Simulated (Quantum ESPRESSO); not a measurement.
# NdBRh3: parallel moments in the primitive cell

Does NdBRh3 keep a moment from a parallel start?

Calculated with Quantum ESPRESSO 7.5; PBE with U = 3.6 eV on Nd f (atomic projectors); plane waves with SSSP 1.3 efficiency PBE potentials, no spin-orbit coupling.

**1. Set-up**

Symmetry: Pm-3m, No. 221, cubic system. The conventional cell has a = 4.210 Å, b = 4.210 Å, c = 4.210 Å, α = 90.00°, β = 90.00°, γ = 90.00°. Nd has 12 Rh at 2.98 Å and 8 B at 3.65 Å nearest. Nearest to B lie 6 Rh at 2.10 Å and 8 Nd at 3.65 Å. Rh has 2 B at 2.10 Å and 8 Rh at 2.98 Å and 4 Nd at 2.98 Å nearest. Farther neighbours are not listed.

The cell comes from the Crystallography Open Database.

The settings of this session are cheaper than careful work needs (see the inputs), so it shows what such settings give, not the properties of the crystal.

**2. Run 1 (ferro +)**

The signs are those of the starting moments on the seeded atoms, the atoms that are given a moment.

pw.in reads:

```
&CONTROL
  calculation = 'scf'
  prefix = 'pwscf'
  outdir = './tmp'
  pseudo_dir = './pseudo'
  disk_io = 'nowf'
/
&SYSTEM
  ibrav = 0
  nat = 5
  ntyp = 3
  ecutwfc = 60
  ecutrho = 400
  nbnd = 46
  occupations = 'smearing'
  smearing = 'fd'
  degauss = 0.00734986
  nspin = 2
  starting_magnetization(1) = 0.2143
  starting_magnetization(2) = 0
  starting_magnetization(3) = 0
/
&ELECTRONS
  conv_thr = 1d-08
  electron_maxstep = 150
  mixing_beta = 0.3
/
ATOMIC_SPECIES
Nd    144.2420 Nd.paw.z_14.atompaw.wentzcovitch.v1.2.upf
B      10.8100 b_pbe_v1.4.uspp.F.UPF
Rh    102.9055 Rh_ONCV_PBE-1.0.oncvpsp.upf
CELL_PARAMETERS bohr
   7.9557469847    0.0000000000    0.0000000000
   0.0000000000    7.9557469847    0.0000000000
   0.0000000000    0.0000000000    7.9557469847
ATOMIC_POSITIONS crystal
Nd      0.0000000000    0.0000000000    0.0000000000
B       0.5000000000    0.5000000000    0.5000000000
Rh      0.0000000000    0.5000000000    0.5000000000
Rh      0.5000000000    0.0000000000    0.5000000000
Rh      0.5000000000    0.5000000000    0.0000000000
K_POINTS automatic
4 4 4 0 0 0
HUBBARD {atomic}
U Nd-4f 3.6000
```

The run is started by

```console
$ OMP_NUM_THREADS=1 mpirun -n 2 pw.x -nk 2 -in pw.in > pw.out
```

The log of the run:

```text
Program PWSCF v.7.5 starts

     file Nd.paw.z_14.atompaw.wentzcovitch.v1.2.upf: wavefunction(s)  6S 0P 5D 0D 0F renormalized
     Message from routine setup:
     using ibrav=0 with symmetry is DISCOURAGED, use correct ibrav instead

     K-points division:     npool     =       2
     Subspace diagonalization in iterative solution of the eigenvalue problem:

     G-vector sticks info
     --------------------
     sticks:   dense  smooth     PW     G-vecs:    dense   smooth      PW
     Sum        2025    1201    357                68051    31463    5041

     Using Slab Decomposition

     bravais-lattice index     =            0
     lattice parameter (alat)  =       7.9557  a.u.
     unit-cell volume          =     503.5503 (a.u.)^3
     number of atoms/cell      =            5
     number of atomic types    =            3
     number of electrons       =        68.00
     number of Kohn-Sham states=           46
     kinetic-energy cutoff     =      60.0000  Ry
     charge density cutoff     =     400.0000  Ry
     scf convergence threshold =      1.0E-08
     mixing beta               =       0.3000
     number of iterations used =            8  plain     mixing
     Exchange-correlation= PBE
                           (   1   4   3   4   0   0   0)
     Hubbard projectors: atomic
     Hubbard parameters of DFT+U (Dudarev formulation) in eV:
     U(Nd-4f) =  3.6000

     Internal variables: lda_plus_u =T, lda_plus_u_kind = 0

     Internal variables: orbital_resolved =F, hub_pot_fix =F, apply_U = F

     celldm(1)=   7.955747  celldm(2)=   0.000000  celldm(3)=   0.000000
     celldm(4)=   0.000000  celldm(5)=   0.000000  celldm(6)=   0.000000

     crystal axes: (cart. coord. in units of alat)
               a(1) = (   1.000000   0.000000   0.000000 )
               a(2) = (   0.000000   1.000000   0.000000 )
               a(3) = (   0.000000   0.000000   1.000000 )

     reciprocal axes: (cart. coord. in units 2 pi/alat)
               b(1) = (  1.000000  0.000000  0.000000 )
               b(2) = (  0.000000  1.000000  0.000000 )
               b(3) = (  0.000000  0.000000  1.000000 )

     PseudoPot. # 1 for Nd read from file:
     Nd.paw.z_14.atompaw.wentzcovitch.v1.2.upf
     Pseudo is Projector augmented-wave + core cor, Zval = 14.0
     Generated using ATOMPAW code
     Shape of augmentation charge: BESSEL
     Using radial grid of 1105 points,  8 beta functions with:
                l(1) =   0
                l(2) =   0
                l(3) =   1
                l(4) =   1
                l(5) =   2
                l(6) =   2
                l(7) =   3
                l(8) =   3
     Q(r) pseudized with 0 coefficients

     PseudoPot. # 2 for B  read from file:
     b_pbe_v1.4.uspp.F.UPF
     Pseudo is Ultrasoft + core correction, Zval =  3.0
     Generated by new atomic code, or converted to UPF format
     Using radial grid of  781 points,  4 beta functions with:
                l(1) =   0
                l(2) =   0
                l(3) =   1
                l(4) =   1
     Q(r) pseudized with  8 coefficients,  rinner =    1.100   1.100   1.100

     PseudoPot. # 3 for Rh read from file:
     Rh_ONCV_PBE-1.0.oncvpsp.upf
     Pseudo is Norm-conserving, Zval = 17.0
     Generated using ONCVPSP code by D. R. Hamann
     Using radial grid of 1442 points,  6 beta functions with:
                l(1) =   0
                l(2) =   0
                l(3) =   1
                l(4) =   1
                l(5) =   2
                l(6) =   2

     atomic species   valence    mass     pseudopotential
     Nd               14.00   144.24200     Nd( 1.00)
     B                 3.00    10.81000     B ( 1.00)
     Rh               17.00   102.90550     Rh( 1.00)

     Starting magnetic structure
     atomic species   magnetization
     Nd              0.214
     B               0.000
     Rh              0.000

     48 Sym. Ops., with inversion, found

   Cartesian axes

     site n.     atom                  positions (alat units)
         1        Nd     tau(   1) = (   0.0000000   0.0000000   0.0000000  )
         2        B      tau(   2) = (   0.5000000   0.5000000   0.5000000  )
         3        Rh     tau(   3) = (   0.0000000   0.5000000   0.5000000  )
         4        Rh     tau(   4) = (   0.5000000   0.0000000   0.5000000  )
         5        Rh     tau(   5) = (   0.5000000   0.5000000   0.0000000  )

     number of k points=    10  Fermi-Dirac smearing, width (Ry)=  0.0073
                       cart. coord. in units 2pi/alat
        k(    1) = (   0.0000000   0.0000000   0.0000000), wk =   0.0156250
        k(    2) = (   0.0000000   0.0000000   0.2500000), wk =   0.0937500
        k(    3) = (   0.0000000   0.0000000  -0.5000000), wk =   0.0468750
        k(    4) = (   0.0000000   0.2500000   0.2500000), wk =   0.1875000
        k(    5) = (   0.0000000   0.2500000  -0.5000000), wk =   0.1875000
        [... 5 further k-points ...]

     Dense  grid:    68051 G-vectors     FFT dimensions: (  54,  54,  54)

     Smooth grid:    31463 G-vectors     FFT dimensions: (  40,  40,  40)

     Generating pointlists ...
     new r_m :   0.2917 (alat units)  2.3205 (a.u.) for type    1
     new r_m :   0.2063 (alat units)  1.6409 (a.u.) for type    2
     new r_m :   0.2063 (alat units)  1.6409 (a.u.) for type    3

     Initial potential from superposition of free atoms

     starting charge      67.9922, renormalised to      68.0000

     STARTING HUBBARD OCCUPATIONS:

     =================== HUBBARD OCCUPATIONS ===================
     ------------------------ ATOM    1 ------------------------
     Tr[ns(  1)] (up, down, total) =   3.00000  0.00000  3.00000
     Atomic magnetic moment for atom   1 =   3.00000
     [... lines left out ...]
     Number of occupied Hubbard levels =    3.0000

     Atomic wfc used for Hubbard projectors are NOT orthogonalized

     Starting wfcs are   66 randomized atomic wfcs
     Checking if some PAW data can be deallocated...

     Self-consistent Calculation

     iteration #  1     ecut=    60.00 Ry     beta= 0.30
     Davidson diagonalization with overlap
     ethr =  1.00E-02,  avg # of iterations =  2.4

     =================== HUBBARD OCCUPATIONS ===================
     ------------------------ ATOM    1 ------------------------
     Tr[ns(  1)] (up, down, total) =   0.65913  0.07893  0.73806
     Atomic magnetic moment for atom   1 =   0.58019
     [... lines left out ...]
     Number of occupied Hubbard levels =    0.7381

     total energy              =   -1191.88323614 Ry
     estimated scf accuracy    <       5.31543872 Ry

     total magnetization       =     0.89 Bohr mag/cell
     absolute magnetization    =     0.98 Bohr mag/cell

     iteration #  2     ecut=    60.00 Ry     beta= 0.30
     Davidson diagonalization with overlap
     ethr =  7.82E-03,  avg # of iterations =  2.7

     total energy              =   -1190.84328162 Ry
     estimated scf accuracy    <     128.24509001 Ry

     total magnetization       =     0.41 Bohr mag/cell
     absolute magnetization    =     0.62 Bohr mag/cell

     iteration #  3     ecut=    60.00 Ry     beta= 0.30
     Davidson diagonalization with overlap
     ethr =  7.82E-03,  avg # of iterations =  2.3

     total energy              =   -1194.43715128 Ry
     estimated scf accuracy    <       0.40875072 Ry

     total magnetization       =     2.15 Bohr mag/cell
     absolute magnetization    =     2.47 Bohr mag/cell

     [... further iterations left out ...]

     iteration # 37     ecut=    60.00 Ry     beta= 0.30
     Davidson diagonalization with overlap
     ethr =  1.65E-09,  avg # of iterations =  2.2

     total energy              =   -1194.69180781 Ry
     estimated scf accuracy    <       0.00000109 Ry

     total magnetization       =     2.95 Bohr mag/cell
     absolute magnetization    =     3.63 Bohr mag/cell

     iteration # 38     ecut=    60.00 Ry     beta= 0.30
     Davidson diagonalization with overlap
     ethr =  1.60E-09,  avg # of iterations =  1.0

     total energy              =   -1194.69180792 Ry
     estimated scf accuracy    <       0.00000013 Ry

     total magnetization       =     2.95 Bohr mag/cell
     absolute magnetization    =     3.63 Bohr mag/cell

     iteration # 39     ecut=    60.00 Ry     beta= 0.30
     Davidson diagonalization with overlap
     ethr =  1.89E-10,  avg # of iterations =  2.2

     total energy              =   -1194.69180794 Ry
     estimated scf accuracy    <       0.00000014 Ry

     total magnetization       =     2.95 Bohr mag/cell
     absolute magnetization    =     3.63 Bohr mag/cell

     iteration # 40     ecut=    60.00 Ry     beta= 0.30
     Davidson diagonalization with overlap
     ethr =  1.89E-10,  avg # of iterations =  1.2

     Magnetic moment per site  (integrated on atomic sphere of radius R)
     atom   1 (R=0.292)  charge= 11.4585  magn=  3.1788
     atom   2 (R=0.206)  charge=  2.1183  magn= -0.0125
     atom   3 (R=0.206)  charge= 13.1842  magn= -0.0869
     atom   4 (R=0.206)  charge= 13.1842  magn= -0.0869
     atom   5 (R=0.206)  charge= 13.1842  magn= -0.0869

     End of self-consistent calculation

     =================== HUBBARD OCCUPATIONS ===================
     ------------------------ ATOM    1 ------------------------
     Tr[ns(  1)] (up, down, total) =   3.28470  0.08525  3.36995
     Atomic magnetic moment for atom   1 =   3.19945
     [... lines left out ...]
     Number of occupied Hubbard levels =    3.3699

     [... lines left out ...]
     the Fermi energy is    18.7359 ev

!    total energy              =   -1194.69180794 Ry
     estimated scf accuracy    <          1.7E-09 Ry
     smearing contrib. (-TS)   =      -0.01810196 Ry
     internal energy E=F+TS    =   -1194.67370598 Ry

     The total energy is F=E-TS. E is the sum of the following terms:
     one-electron contribution =    -203.88715209 Ry
     hartree contribution      =     148.29164936 Ry
     xc contribution           =     -83.42339257 Ry
     ewald contribution        =    -625.99199008 Ry
     Hubbard energy            =       0.09500701 Ry
     one-center paw contrib.   =    -429.75782761 Ry

     total magnetization       =     2.95 Bohr mag/cell
     absolute magnetization    =     3.63 Bohr mag/cell

     convergence has been achieved in  40 iterations

=------------------------------------------------------------------------------=
   JOB DONE.
=------------------------------------------------------------------------------=
```

Wall time 3 min (2 MPI ranks of Intel Xeon Platinum 8375C at 2.90GHz (Ice Lake), shared host); peak memory 0.92 GiB; 6 min of CPU time.

Spin moment in the atom's sphere by atom:

```
atom  spin moment in the atom's sphere (μB)
 Nd1                                   3.18
  B2                                  -0.01
 Rh3                                  -0.09
 Rh4                                  -0.09
 Rh5                                  -0.09
```

This step gave:

| Item | Value |
| --- | --- |
| smearing term TS | 0.2463 eV |
| magnetization | 2.947 μB |
| absolute magnetization | 3.628 μB |
| final state | ferromagnetic |

(Part 1 of 2 ends here.)

[Logs and program files are shortened in this print: banners, set-up blocks, solver, clock and traceback lines can be left out without a mark of their own.]

[Logs are printed without paths, hosts, clocks, repeated set-up lines and the standing remarks that a program may print on its own settings, such as how far it seeks lower states.]

[Hosts, paths, dates, database ids (printed as entryN), source tags and the programs' standing remarks are cut or masked in the printed files.]

[Where a cell is said to come from a database of computed structures, the database is the Materials Project.]
